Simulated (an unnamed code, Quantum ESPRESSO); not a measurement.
# Li2Se (Fm-3m): the LO frequency by hand

Aim: work out the LO frequency and the static dielectric constant of Li2Se (Fm-3m) from one linear-response run, then check them.

Program: Quantum ESPRESSO 8.0 development, patched. Level of theory: DFT LDA, scalar-relativistic, plane waves, PseudoDojo norm-conserving pseudopotentials. Results are calculated unless marked as measured.

**1. The relaxed structure**

It takes space group Fm-3m (No. 225, cubic). The conventional cell has a = 5.838 Å, b = 5.838 Å, c = 5.838 Å, α = 90.00°, β = 90.00°, γ = 90.00°. Li has 4 Se at 2.53 Å nearest. Nearest to Se lie 8 Li at 2.53 Å. Farther neighbours and most contacts between anions are not listed.

This is the cell after its relaxation at this level of theory, not the database cell from which that began.

**2. What the response run gave**

A linear-response run on the relaxed cell, with the response to an electric field; only its zone-centre results are used. Cutoff 78 Ry, k mesh 8×8×8.

The program printed:

```text
[banners, grids, parts of the stress and lines that vanish by symmetry left out]
Program PHONON v.8.0dev
     Dynamical matrices for q-points given in input
     (   1q-points):
[...]
Exchange-correlation= PW
                           (   1   4   0   0   0   0   0)
[...]
kinetic-energy cut-off    =      78.0000  Ry
     charge density cut-off    =     312.0000  Ry
     convergence threshold     =      1.0E-18
[...]
Exchange-correlation= PW
                           (   1   4   0   0   0   0   0)
[...]
q = (   0.0000000   0.0000000   0.0000000 )
     49 Sym.Ops. (with q -> -q+G )
     G cutoff =  480.8768  (  30923 G-vectors)     FFT grid: ( 45, 45, 45)
     number of k points=    29
[...]
Mode symmetry, O_h (m-3m)  point group:
[...]
Dielectric constant
[...]
End of electric fields calculation
          Dielectric constant in cartesian axis
          (       4.451573341      -0.000000000       0.000000000 )
          (      -0.000000000       4.451573341      -0.000000000 )
          (       0.000000000      -0.000000000       4.451573341 )
          Effective charges (d Force / dE) in cartesian axis without acoustic sum rule applied (asr)
           atom    1  Li    Mean Z*:        0.91821
      Ex  (        0.91821       -0.00000        0.00000 )
      Ey  (       -0.00000        0.91821        0.00000 )
      Ez  (        0.00000        0.00000        0.91821 )
           atom    2  Li    Mean Z*:        0.91821
      Ex  (        0.91821       -0.00000       -0.00000 )
      Ey  (       -0.00000        0.91821       -0.00000 )
      Ez  (       -0.00000       -0.00000        0.91821 )
           atom    3  Se    Mean Z*:       -1.83664
      Ex  (       -1.83664       -0.00000       -0.00000 )
      Ey  (       -0.00000       -1.83664        0.00000 )
      Ez  (       -0.00000        0.00000       -1.83664 )
          Effective charges Sum: Mean:       -0.00021
[...]
Effective charges (d Force / dE) in cartesian axis with asr applied:
           atom    1  Li    Mean Z*:        0.91828
[...]
atom    2  Li    Mean Z*:        0.91828
[...]
atom    3  Se    Mean Z*:       -1.83657
[...]
Dielectric constant from finite-differences
          (       4.451584413      -0.000000000      -0.000000000 )
          (      -0.000000000       4.451584413       0.000000000 )
          (      -0.000000000       0.000000000       4.451584413 )
[...]
(      -0.000000000       0.000000000      -0.000000000 )
          (      -0.000000000      -0.000000000      -0.000000000 )
[...]
(       0.000000000       0.000000000      -0.000000000 )
          (      -0.000000000      -0.000000000       0.000000000 )
          (       0.000000000       0.000000000      -0.000000000 )
          (      -0.000000000      -0.000000000       0.000000000 )
          (      -0.000000000       0.000000000      -0.000000000 )
[...]
Representation #   1 modes #   1   2   3
[...]
End of self-consistent calculation
     Convergence has been achieved
     Representation #   2 modes #   4   5   6
[...]
End of self-consistent calculation
     Convergence has been achieved
     Representation #   3 modes #   7   8   9
[...]
End of self-consistent calculation
     Convergence has been achieved
[...]
Dielectric constant in cartesian axis
          (       4.451573341      -0.000000000       0.000000000 )
          (      -0.000000000       4.451573341      -0.000000000 )
          (       0.000000000      -0.000000000       4.451573341 )
          Effective charges (d Force / dE) in cartesian axis without acoustic sum rule applied (asr)
           atom    1  Li    Mean Z*:        0.91821
      Ex  (        0.91821       -0.00000        0.00000 )
      Ey  (       -0.00000        0.91821        0.00000 )
      Ez  (        0.00000        0.00000        0.91821 )
           atom    2  Li    Mean Z*:        0.91821
      Ex  (        0.91821       -0.00000       -0.00000 )
      Ey  (       -0.00000        0.91821       -0.00000 )
      Ez  (       -0.00000       -0.00000        0.91821 )
           atom    3  Se    Mean Z*:       -1.83664
      Ex  (       -1.83664       -0.00000       -0.00000 )
      Ey  (       -0.00000       -1.83664        0.00000 )
      Ez  (       -0.00000        0.00000       -1.83664 )
          Effective charges Sum: Mean:       -0.00021
[...]
Effective charges (d Force / dE) in cartesian axis with asr applied:
           atom    1  Li    Mean Z*:        0.91828
[...]
atom    2  Li    Mean Z*:        0.91828
[...]
atom    3  Se    Mean Z*:       -1.83657
[...]
q = (    0.000000000   0.000000000   0.000000000 )
[...]
freq (    1) =       0.099116 [THz] =       3.306164 [cm-1]
     freq (    2) =       0.099116 [THz] =       3.306164 [cm-1]
     freq (    3) =       0.099116 [THz] =       3.306164 [cm-1]
     freq (    4) =       9.157922 [THz] =     305.475384 [cm-1]
     freq (    5) =       9.157922 [THz] =     305.475384 [cm-1]
     freq (    6) =       9.157922 [THz] =     305.475384 [cm-1]
     freq (    7) =      11.014258 [THz] =     367.396102 [cm-1]
     freq (    8) =      11.014258 [THz] =     367.396102 [cm-1]
     freq (    9) =      11.014258 [THz] =     367.396102 [cm-1]
[...]
Mode symmetry, O_h (m-3m)  point group:
     freq (   1-   3) =          3.3  [cm-1]   --> T_1u G_15  G_4- I
     freq (   4-   6) =        305.5  [cm-1]   --> T_1u G_15  G_4- I
     freq (   7-   9) =        367.4  [cm-1]   --> T_2g G_25' G_5+ R

   JOB DONE.
```

| quantity | value |
| --- | --- |
| cell volume Ω (Å³) | 49.733 |
| mass of Li (u) | 6.940 |
| mass of Se (u) | 78.971 |
| Born charge of Li, raw (e) | 0.918 |
| Born charge of Se, raw (e) | -1.837 |
| ε∞ | 4.452 |
| ω(TO) after the sum rule (cm⁻¹) | 305.5 |

**3. The calculation**

The charges must sum to zero over the cell; taking off their mean, 0.000 e, leaves Z* = -1.837 e on Se. In the polar mode Se moves against the two Li, so the reduced mass is μ = 78.97 × 13.88 / 92.85 = 11.805 u.

A longitudinal wave builds up a field that adds to the restoring force: ω(LO)² = ω(TO)² + 4π Z*² / (μ Ω ε∞), in Hartree atomic units. With μ = 21519 electron masses and Ω = 335.62 bohr³ the second term is 1.3183e-06 Ha², or 63502 cm⁻² (1 Ha = 219474.6 cm⁻¹).

So ω(LO) = √(93318 + 63502) = 396.0 cm⁻¹, and by the Lyddane-Sachs-Teller relation ε₀ = ε∞ (ω(LO)/ω(TO))² = 7.48.

**4. Check against the program**

The analysis program adds the same non-analytic term to the full matrix, here for q along (1 0 0).

The program printed:

```text
[banners, grids, parts of the stress and lines that vanish by symmetry left out]
[banner, memory and clock lines left out]
Program DYNMAT v.8.0dev

     Reading Dynamical Matrix from file g.dyn
     ...Force constants read
     ...epsilon and Z* read
     ...Raman cross sections read

     Polarizability (A^3 units)
     multiply by 0.465003 for Clausius-Mossotti correction (not under assume_isolated = 'mt')
        13.660108   -0.000000    0.000000
        -0.000000   13.660108   -0.000000
         0.000000   -0.000000   13.660108

     IR activities are in (D/A)^2/amu units
     Raman activities are in A^4/amu units
     multiply Raman by 0.046754 for Clausius-Mossotti correction (not under assume_isolated = 'mt')

# mode   [cm-1]    [THz]      IR          Raman   depol.fact
    1     -0.00   -0.0000    0.0000         0.0000    0.7477
    2     -0.00   -0.0000    0.0000         0.0000    0.5367
[...]
8    367.40   11.0144    0.0000         8.5881    0.7500
    9    396.00   11.8719    6.5919         0.0000    0.7499

[end of the log left out, with the tail of the file of modes that dynmat.x writes under the same name]
```

ε₀ comes from the program's run without a direction of q.

```csv
quantity,by hand,program
ω(LO) (cm⁻¹),396.0,396.0
ε₀,7.48,7.48
```

**5. Results**

| Item | Value |
| --- | --- |
| TO mode | 305.5 cm⁻¹ |
| LO mode | 396 cm⁻¹ |
| static dielectric constant | 7.481 |

In words: The LO mode of Li2Se (Fm-3m) lies at 396 cm⁻¹, 91 cm⁻¹ above the TO mode; the formula meets the program within 0.1 cm⁻¹, as it must for a cubic crystal with one polar mode. ω(LO)² − ω(TO)² goes with Z*²/ε∞: an error of 5 % in ε∞ would move the LO mode by 3.8 cm⁻¹, and semilocal functionals tend to overestimate ε∞. These are harmonic values at zero temperature, at the volume of this functional, for the structure held cubic; stability elsewhere in the zone is no part of this calculation.

Wall times in the study that this comes from, which may hold more runs than are used here (LDA, Li2Se, 3 atoms, k-mesh 8×8×8, cutoff 78 Ry), on shared hosts:

| program | run | hardware | runs | wall time |
| --- | --- | --- | --- | --- |
| Quantum ESPRESSO's pw.x | SCF | 4 MPI ranks of Arm Neoverse V2 | 1 | 9.7 s |
| Quantum ESPRESSO's ph.x | phonons by linear response | 4 MPI ranks of Arm Neoverse V2 | 1 | 10 min |
| Quantum ESPRESSO's dynmat.x | zone-centre modes, IR and Raman | 1 thread of Arm Neoverse V2 | 2 | 0.47 to 0.48 s each |

Each time is that of one step. Some steps read the files of earlier runs, which need not all be listed here.

[Host names and launcher messages were left out of these logs when they were recorded.]

[Logs are printed without paths, hosts, clocks, repeated set-up lines and the standing remarks that a program may print on its own settings, such as how far it seeks lower states.]

[Hosts, paths, dates, database ids (printed as entryN), source tags and the programs' standing remarks are cut or masked in the printed files.]
